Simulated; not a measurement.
**Where Cu_Zr puts its levels in the gap of ZrO2 (P2_1/c)**

Aim: at which Fermi levels does Cu_Zr in ZrO2 (P2_1/c) change its charge? The model is a cell of 96 host atoms with 1 Zr taken out and 1 Cu put in.

Method: place-levels on r2SCAN runs: charge-transition levels and formation energies with image-charge correction and potential alignment at the atomic sites; PAW set soft_1.

In doubt: the hybrid run may have settled on a false gap or state (in some of the runs), so the values of those runs are not to be relied on.

**1. Set-up**

The cell holds 96 atoms: 31 Zr, 64 O and 1 Cu. Its edges and angles: a = 10.304 Å, b = 10.454 Å, c = 10.658 Å, α = 90.0°, β = 99.4°, γ = 90.0°. It derives from ZrO2 (space group P2_1/c). Nearest the centre at fractional (0.638, 0.521, 0.605): Cu88 at 0.00 Å, O90 at 2.05 Å, O24 at 2.07 Å, O68 at 2.15 Å, O77 at 2.16 Å, O91 at 2.17 Å, O93 at 2.26 Å, O58 at 2.27 Å.

Known beforehand: the electronic dielectric constant, principal values (4.99, 5.46, 5.48), and the static one, principal values (17.55, 22.75, 24.92), computed on the host (DFPT, PBEsol).

The cell's shortest repeat is 10.3 Å.

**2. The runs of each charge state**

Levels follow from differences of total energies between charge states, each relaxed by itself.

Each atom starts 0.05 Å or so off its site in a random direction. Forces are taken at the zone centre alone. The cell holds 2 electrons more than the neutral one, with a uniform background that keeps it neutral on the whole. The electron count is odd, so at least one spin is unpaired; this run locks the moment at 1 μB.

One state's input; the others differ in charge, spin, start and seed, and in occupations where the table says so.

Contents of qm2_M1_dopant.relax/input.yaml:

```yaml
crystal:
  lattice:
    - [10.30448695, 0.0, 0.0035282]
    - [0.0, 10.45403707, 0.0]
    - [-1.74354139, 0.0, 10.51483533]
  atoms:
    - { symbol: Zr, position: [0.361928, 0.478944, 0.39512] }
    - { symbol: Zr, position: [0.361928, 0.271056, 0.14512] }
[... 8 atom lines left out ...]
    - { symbol: O, position: [0.465398, 0.333156, 0.327988] }
[... 11 atom lines left out ...]
    - { symbol: O, position: [0.465398, 0.333156, 0.827988] }
    - { symbol: O, position: [0.465398, 0.416844, 0.577988] }
[... 18 atom lines left out ...]
    - { symbol: O, position: [0.275198, 0.628686, 0.511047] }
[... 5 atom lines left out ...]
    - { symbol: Zr, position: [0.861928, 0.478944, 0.39512] }
[... 8 atom lines left out ...]
    - { symbol: O, position: [0.724802, 0.371314, 0.488953] }
[... 2 atom lines left out ...]
    - { symbol: Zr, position: [0.861928, 0.478944, 0.89512] }
    - { symbol: Zr, position: [0.861928, 0.271056, 0.64512] }
[... 5 atom lines left out ...]
    - { symbol: O, position: [0.724802, 0.378686, 0.738953] }
[... 3 atom lines left out ...]
    - { symbol: O, position: [0.965398, 0.416844, 0.577988] }
[... 2 atom lines left out ...]
    - { symbol: Zr, position: [0.638072, 0.728944, 0.35488] }
[... 1 atom line left out ...]
    - { symbol: O, position: [0.534602, 0.583156, 0.422012] }
[... 8 atom lines left out ...]
    - { symbol: Zr, position: [0.861928, 0.771056, 0.64512] }
    - { symbol: Zr, position: [0.638072, 0.728944, 0.85488] }
    - { symbol: Cu, position: [0.638072, 0.521056, 0.60488], spin: 1.0 }
    - { symbol: O, position: [0.534602, 0.583156, 0.922012] }
    - { symbol: O, position: [0.534602, 0.666844, 0.672012] }
    - { symbol: O, position: [0.775198, 0.628686, 0.511047] }
[... 1 atom line left out ...]
    - { symbol: O, position: [0.775198, 0.621314, 0.761047] }
[... 2 atom lines left out ...]
    - { symbol: O, position: [0.965398, 0.916844, 0.577988] }
  host:
    repeats: [2, 2, 2]
    atoms:
      - { symbol: Zr, position: [0.723856, 0.957888, 0.79024] }
      - { symbol: Zr, position: [0.723856, 0.542112, 0.29024] }
      # ... 10 more atoms of the perfect host
total_charge: -2
basis:
  ecutwfc: 500
  xc_grid: 2
hamiltonian:
  xc: r2scan
  pseudopotentials: { kind: paw, paw: { folder: soft_1 } }
kpoints:
  mp_grid: { grid: [1, 1, 1] }
magnetization:
  spin_polarized: true
  initial_magnetization: 1
  spin_locking: { lock_magnetization: hard }
scf:
  occupations: { method: fixed }
  max_iter: 100
output:
  forces: true
  charged_corrections:
    epsilon: [[5.41, 0.0, 0.17], [0.0, 5.46, 0.0], [0.17, 0.0, 5.06]]
    static_epsilon: [[24.57, 0.0, 1.56], [0.0, 22.75, 0.0], [1.56, 0.0, 17.9]]
    defect_position: [0.638072, 0.521056, 0.60488]
relax:
  f_tol: 0.02
  max_steps: 60
  random_displacement: { amplitude: 0.05, seed: 8532 }
checkpoint:
  write: "../qm2_M1_dopant.relax.run"
  compress: false
  write_wavefunctions: true
  write_every: 100000
```

On the command line:

```console
$ dft run input.yaml --threads 32 --pin off --max-ram 131891MiB --backend cuda --events-out ev --progress --plain --runs-dir out
```

Defect states can disperse in a cell of this size, so the energy is taken again at a 2×2×2 shifted mesh, on the relaxed structure.

The run of this state that the levels use, under r2SCAN:

Contents of qm2_M1_dopant.semi/input.yaml:

```yaml
crystal:
  checkpoint: "../qm2_M1_dopant.relax.run"
  host: checkpoint
total_charge: -2
basis:
  ecutwfc: 500
  xc_grid: 2
hamiltonian:
  xc: r2scan
  pseudopotentials: { kind: paw, paw: { folder: soft_1 } }
kpoints:
  mp_grid: { grid: [2, 2, 2], shift: [0.5, 0.5, 0.5] }
magnetization:
  spin_polarized: true
  initial_magnetization: 1
  spin_locking: { lock_magnetization: hard }
scf:
  occupations: { method: fermi_dirac, width: 0.01 }
  max_iter: 100
output:
  forces: true
  charged_corrections:
    epsilon: [[5.41, 0.0, 0.17], [0.0, 5.46, 0.0], [0.17, 0.0, 5.06]]
    static_epsilon: [[24.57, 0.0, 1.56], [0.0, 22.75, 0.0], [1.56, 0.0, 17.9]]
    defect_position: [0.638072, 0.521056, 0.60488]
  eigenvalues: true
  eigenstates: { localisation: true }
  efg: {}
checkpoint:
  read: "../qm2_M1_dopant.relax.run"
  write: "../qm2_M1_dopant.semi.run"
  compress: false
  write_wavefunctions: false
  write_every: 100000
```

Relaxations under r2SCAN at the zone centre alone; times on 1 × NVIDIA GB200 with 32 threads of Arm Neoverse V2, shared host:

```csv
charge,moment (μB),occupations,outcome,steps,largest displacement against the far atoms (Å),time
−2,1,fixed,converged,8,0.26,9.6 s
−1,0,fixed,not converged,-,-,4.3 s
−1,0,fermi-dirac,converged,17,0.33,15 s
−1,2,fixed,converged,7,0.29,9.4 s
0,1,fixed,converged,16,0.30,20 s
0,3,fixed,converged,14,0.30,16 s
+1,0,fixed,not converged,-,-,3.8 s
+1,0,fermi-dirac,converged,9,0.35,9.5 s
+1,4,fixed,converged,16,0.32,19 s
+1,2,fixed,converged,18,0.36,22 s
```

Single points under r2SCAN at a 2×2×2 shifted mesh; times on 1 × NVIDIA GB200 with 32 threads of Arm Neoverse V2, shared host:

```csv
charge,moment (μB),occupations,outcome,time
−2,1,fermi-dirac,converged,11 s
−1,0,fermi-dirac,converged,4.4 s
−1,2,fermi-dirac,converged,11 s
0,1,fermi-dirac,converged,12 s
0,3,fermi-dirac,converged,11 s
+1,0,fermi-dirac,converged,4.8 s
+1,4,fermi-dirac,converged,12 s
+1,2,fermi-dirac,converged,12 s
```

Relaxations under HSE06 at the zone centre alone; times on 1 × NVIDIA GB200 with 32 threads of Arm Neoverse V2, shared host:

```csv
charge,moment (μB),occupations,outcome,steps,largest displacement against the far atoms (Å),time
−2,1,fixed,converged,8,0.28,59 s
−1,0,fermi-dirac,converged,9,0.35,51 s
−1,2,fixed,converged,8,0.31,82 s
0,1,fixed,converged,16,0.44,2.3 min
0,3,fixed,converged,7,0.31,60 s
+1,0,fermi-dirac,converged,7,0.39,33 s
+1,4,fixed,converged,10,0.36,78 s
```

Distances (Å) from Cu88 to the nearest atoms after relaxation with HSE06:

```csv
charge,moment (μB),1.,2.,3.,4.,5.,6.
−2,1,O 1.93,O 2.05,O 2.10,O 2.18,O 2.31,O 2.39
−1,0,O 1.84,O 1.85,O 1.98,O 2.01,O 2.34,O 2.36
−1,2,O 1.93,O 1.93,O 2.02,O 2.10,O 2.14,O 2.38
0,1,O 1.92,O 1.95,O 2.04,O 2.12,O 2.13,O 2.24
0,3,O 1.92,O 1.94,O 2.04,O 2.09,O 2.12,O 2.25
+1,0,O 1.86,O 1.86,O 1.97,O 1.98,O 2.00,O 2.07
+1,4,O 1.93,O 1.96,O 1.99,O 2.07,O 2.09,O 2.17
```

**3. Placing the levels, r2SCAN**

A charged cell interacts with its images and the background, and its potential has another zero than the host's. place-levels removes the first by a point-charge model, screened by the static dielectric constant since the ions have relaxed around the charge, and the second by comparing potentials at atoms far from the defect.

The host is a run of the defect-free crystal in the same cutoffs, grids and k-points, so that basis and sampling errors cancel in part in the differences. The host is run in a cell of 12 atoms on a matching mesh. Its band edges are searched through the zone by a band path, so the gap is smaller than, or equal to, that on the mesh. Chemical potentials are energies per atom of Zr (hcp) and Cu (fcc), run with the same functional and cutoff.

Contents of levels.semi.yaml:

```yaml
host:
  run: host.semi.run
states: [qm2_M1_dopant.semi.run, qm1_dopant.semi.run, qm1_M2_dopant.semi.run, q0_M1_dopant.semi.run, q0_M3_dopant.semi.run, qp1_dopant.semi.run, qp1_M4_dopant.semi.run, qp1_M2_dopant.semi.run]
geometry_from:
  qm2_M1_dopant.semi.run: qm2_M1_dopant.relax.run
  qm1_dopant.semi.run: qm1_dopant.relax_smeared.run
  qm1_M2_dopant.semi.run: qm1_M2_dopant.relax.run
  q0_M1_dopant.semi.run: q0_M1_dopant.relax.run
  q0_M3_dopant.semi.run: q0_M3_dopant.relax.run
  qp1_dopant.semi.run: qp1_dopant.relax_smeared.run
  qp1_M4_dopant.semi.run: qp1_M4_dopant.relax.run
  qp1_M2_dopant.semi.run: qp1_M2_dopant.relax.run
  host.semi.run: host.relax.run
chemical_potentials:
  Zr:
    energy: -4195.051571
    dataset: "<sha256 of the dataset>"
  Cu:
    energy: -6631.253193
    dataset: "<sha256 of the dataset>"
```

On the command line:

```console
$ dft place-levels levels.semi.yaml -- --threads 32 --pin off --max-ram 131891MiB --backend cuda --max-vram 157GiB
```

Numbers of over 12 decimals in the logs are rounded to 6 here.

The log of the run:

```text
[... repeated set-up lines and file paths are left out, and long positions are rounded to six places ...]
(+1/0) 0.062 eV above the valence edge, 4.096 eV under the conduction edge
(0/-1) 0.105 eV above the valence edge, 4.054 eV under the conduction edge
(-1/-2) 1.429 eV above the valence edge, 2.729 eV under the conduction edge
formation energy of charge +1: +12.224 eV with the Fermi level at the valence edge
formation energy of charge 0: +12.286 eV with the Fermi level at the valence edge
formation energy of charge -1: +12.391 eV with the Fermi level at the valence edge
formation energy of charge -2: +13.821 eV with the Fermi level at the valence edge
  edges by r2scan, gap 4.159 eV; the host is sampled to repeats of 27.12 Å
  the defect's cells are sampled to repeats of 27.12 Å, like sampling
  charge +1: -173258.2688 eV with its correction of -0.097 eV, at epsilon [[24.57, 0, 1.56], [0, 22.75, 0], [1.56, 0, 17.9]], aligned at sites: -0.1874 eV, mean over 48 atomic sites at or beyond 5.15 Å from the defect at [0.6381, 0.5211, 0.6049], with [...]
  charge 0: +0.000 eV for its dipole among its images, +0.000 omitted
  charge -1: -173238.0524 eV with its correction of +0.213 eV, at epsilon [[24.57, 0, 1.56], [0, 22.75, 0], [1.56, 0, 17.9]], aligned at sites: -0.1225 eV, mean over 48 atomic sites at or beyond 5.15 Å from the defect at [0.6381, 0.5211, 0.6049], with [...]
  charge -2: -173226.5986 eV with its correction of +0.570 eV, at epsilon [[24.57, 0, 1.56], [0, 22.75, 0], [1.56, 0, 17.9]], aligned at sites: -0.1042 eV, mean over 48 atomic sites at or beyond 5.15 Å from the defect at [0.6381, 0.5211, 0.6049], with [...]
  charge +1: states[6] (qp1_M4_dopant.semi.run) stands 0.077 eV higher, with a moment of 4.00 μB against 2.00
  charge +1: states[5] (qp1_dopant.semi.run) stands 0.141 eV higher, with a moment of 0.00 μB against 2.00
  charge 0: states[3] (q0_M1_dopant.semi.run) stands 0.057 eV higher, with a moment of 1.00 μB against 3.00
  states[3] (q0_M1_dopant.semi.run): levels filled in part (TS 0.002 eV): its energy is of no whole electron's
  charge -1: states[1] (qm1_dopant.semi.run) stands 0.477 eV higher, with a moment of 0.00 μB against 2.00
  of states[7] (qp1_M2_dopant.semi.run): how wide its charge is, is not read beside other atoms or cores, and a band state would take no correction. [...]
  of states[4] (q0_M3_dopant.semi.run): its displacements don't fall off away from the defect: farther atoms stand 0.016 Å off the host's places. [...]
  of states[2] (qm1_M2_dopant.semi.run): how wide its charge is, is not read beside other atoms or cores, and a band state would take no correction. [...]
  of states[0] (qm2_M1_dopant.semi.run): how wide its charge is, is not read beside other atoms or cores, and a band state would take no correction. [...]
  of states[6] (qp1_M4_dopant.semi.run): how wide its charge is, is not read beside other atoms or cores, and a band state would take no correction. [...]
  of states[5] (qp1_dopant.semi.run): how wide its charge is, is not read beside other atoms or cores, and a band state would take no correction. [...]
  of states[3] (q0_M1_dopant.semi.run): the far atoms show a dipole or second moment of the defect's charge, for which the correction takes or leaves out 0.051 eV: further moments aren't read, and the relaxed atoms' own pattern can pass for one, so compare a [...]
  of states[1] (qm1_dopant.semi.run): how wide its charge is, is not read beside other atoms or cores, and a band state would take no correction. [...]
```

Wall time 0.5 s (32 threads of Arm Neoverse V2, shared host).

Levels between the charges placed, in eV above the valence top:

```csv
,gap (eV),(+1/0),(0/−1),(−1/−2)
r2SCAN,4.16,0.06,0.10,1.43
```

Corrections by state:

```csv
charge,moment (μB),image terms and alignment (eV),band filling (eV),ε used,"over the lowest of its charge, as the program ranks them, band filling apart (eV)"
+1,2.0,-0.097,-,"principal values (17.55, 22.75, 24.92)",0.000
0,3.0,0.000,-,-,0.000
−1,2.0,0.213,-,"principal values (17.55, 22.75, 24.92)",0.000
−2,1.0,0.570,-,"principal values (17.55, 22.75, 24.92)",0.000
+1,4.0,-0.021,-,"principal values (17.55, 22.75, 24.92)",0.077
+1,0.0,-0.094,-,"principal values (17.55, 22.75, 24.92)",0.141
0,1.0,0.000,-,-,0.057
−1,0.0,0.221,-,"principal values (17.55, 22.75, 24.92)",0.477
```

From the program's caveats on the states, each cut to its opening words:

- charge +1 (2 μB), −1 (2 μB), −2 (1 μB), +1 (4 μB), +1, −1: how wide its charge is, is not read beside other atoms or cores, and a band state would take no correction
- charge +1 (2 μB): its displacements don't fall off away from the defect: farther atoms stand 0.02 Å off the host's places
- charge +1 (2 μB), 0 (3 μB), −1 (2 μB), −2 (1 μB), +1 (4 μB), 0 (1 μB): flagged: stability check not made
- charge 0 (3 μB): its displacements don't fall off away from the defect: farther atoms stand 0.016 Å off the host's places
- charge −1 (2 μB): its displacements don't fall off away from the defect: farther atoms stand 0.021 Å off the host's places
- charge −2 (1 μB), +1 (4 μB): its displacements don't fall off away from the defect: farther atoms stand 0.018 Å off the host's places
- charge +1 (4 μB): the far atoms show a dipole or second moment of the defect's charge, for which the correction takes or leaves out 0.069 eV: further moments aren't read, and [...]
- charge +1: the far atoms show a dipole or second moment of the defect's charge, for which the correction takes or leaves out 0.12 eV: further moments aren't read, and the [...]
- charge +1: its displacements don't fall off away from the defect: farther atoms stand 0.032 Å off the host's places
- charge 0 (1 μB): the far atoms show a dipole or second moment of the defect's charge, for which the correction takes or leaves out 0.051 eV: further moments aren't read, and [...]
- charge 0 (1 μB): its displacements don't fall off away from the defect: farther atoms stand 0.028 Å off the host's places
- charge −1: its displacements don't fall off away from the defect: farther atoms stand 0.024 Å off the host's places

The host's formation energy from the elements is -3.743 eV per atom; it sets how far the chemical potentials can move.

Limit set by the element alone; other compounds of these elements are not counted. Chemical potentials from the elements' reference states: O 0.00 eV, Zr -11.23 eV, Cu 0.00 eV. Formation energy by charge state (O-rich; gap 4.16 eV):

```csv
charge,at valence top (eV),at conduction bottom (eV),correction included (eV)
+1,1.00,5.16,-0.10
0,1.06,1.06,0.00
−1,1.16,-2.99,0.21
−2,2.59,-5.72,0.57
```

```tsv
Fermi level (eV)	lowest formation energy (eV)
0.00	1.00
0.38	0.79
0.76	0.41
1.13	0.03
1.51	-0.43
1.89	-1.18
2.27	-1.95
2.65	-2.70
3.03	-3.46
3.40	-4.21
3.78	-4.97
4.16	-5.72
```

Limit set by the element alone; other compounds of these elements are not counted. Chemical potentials from the elements' reference states: Zr 0.00 eV, O -5.61 eV, Cu 0.00 eV. Formation energies (Zr-rich), with the Fermi level at the valence top and at the conduction bottom (gap 4.16 eV):

```csv
charge,at valence top (eV),at conduction bottom (eV),correction included (eV)
+1,12.22,16.38,-0.10
0,12.29,12.29,0.00
−1,12.39,8.23,0.21
−2,13.82,5.50,0.57
```

Fermi level (eV), lowest formation energy (eV) and a bar from the least value:
```
     0.00      12.22 ##############################
     0.38      12.01 #############################
     0.76      11.64 ###########################
     1.13      11.26 ##########################
     1.51      10.80 ########################
     1.89      10.04 ####################
     2.27       9.28 #################
     2.65       8.53 #############
     3.03       7.77 ##########
     3.40       7.01 #######
     3.78       6.26 ###
     4.16       5.50
```

**4. Summary of results**

| Quantity | Value |
| --- | --- |
| gap of the host | 4.16 eV (r2SCAN) |
| level (plus 1/0) | 0.06 eV above the valence top |
| level (0/minus 1) | 0.10 eV above the valence top |
| level (minus 1/minus 2) | 1.43 eV above the valence top |
| lowest of the charges placed, just above the valence top (0.02 eV) | +1 |
| lowest of the charges placed, just below the conduction bottom (0.02 eV) | −2 |
| lowest formation energy at mid-gap of the charges run, O-rich | -1.57 eV |
| lowest formation energy at mid-gap of the charges run, Zr-rich | 9.66 eV |

**Reading.** Of the charges placed (−2, −1, 0 and +1), the lowest changes at 0.06 eV (+1/0), 0.10 eV (0/−1) and 1.43 eV (−1/−2) above the valence top, in a gap of 4.16 eV. (+1/0) and (0/−1) lie nearer to a band edge than the share of the finite-size correction in them (0.10 and 0.21 eV), and that correction holds for a localised charge alone. (+1/0) and (0/−1) lie 0.06 and 0.10 eV from a band edge, less than the doubt on such levels. Charges above +1 and below −2 were not placed, so these runs say nothing of levels that involve them. States placed: +1 at 2 μB, 4 μB and 0 μB; 0 at 3 μB and 1 μB; −1 at 2 μB and 0 μB; −2 at 1 μB. Other spin states or structures, where not listed, weren't placed. Cu is taken at its element; compounds, which aren't counted here, bound the chemical potentials and would shift these formation energies. Limits: r2SCAN makes the gap too small and tends to spread out bound carriers; where a gas molecule sets a chemical potential or the host's formation energy, its binding is uncorrected; force components of up to 0.16 eV/Å remain in a run at the final settings.

[Logs are printed without paths, hosts, clocks, repeated set-up lines and the standing remarks that a program may print on its own settings, such as how far it seeks lower states.]

[Hosts, paths, dates, database ids (printed as entryN), source tags and the programs' standing remarks are cut or masked in the printed files.]

[Where a table of states has a column of steps, it counts the stored structures, which are thinned; the runs took as many ionic steps or more.]

[A defect's name tells the site on which it was built; relaxed atoms can leave that site.]

[For some hosts the program warned that the k-mesh of the response run may be too coarse for force constants and the static dielectric constant; such warnings are not shown here.]
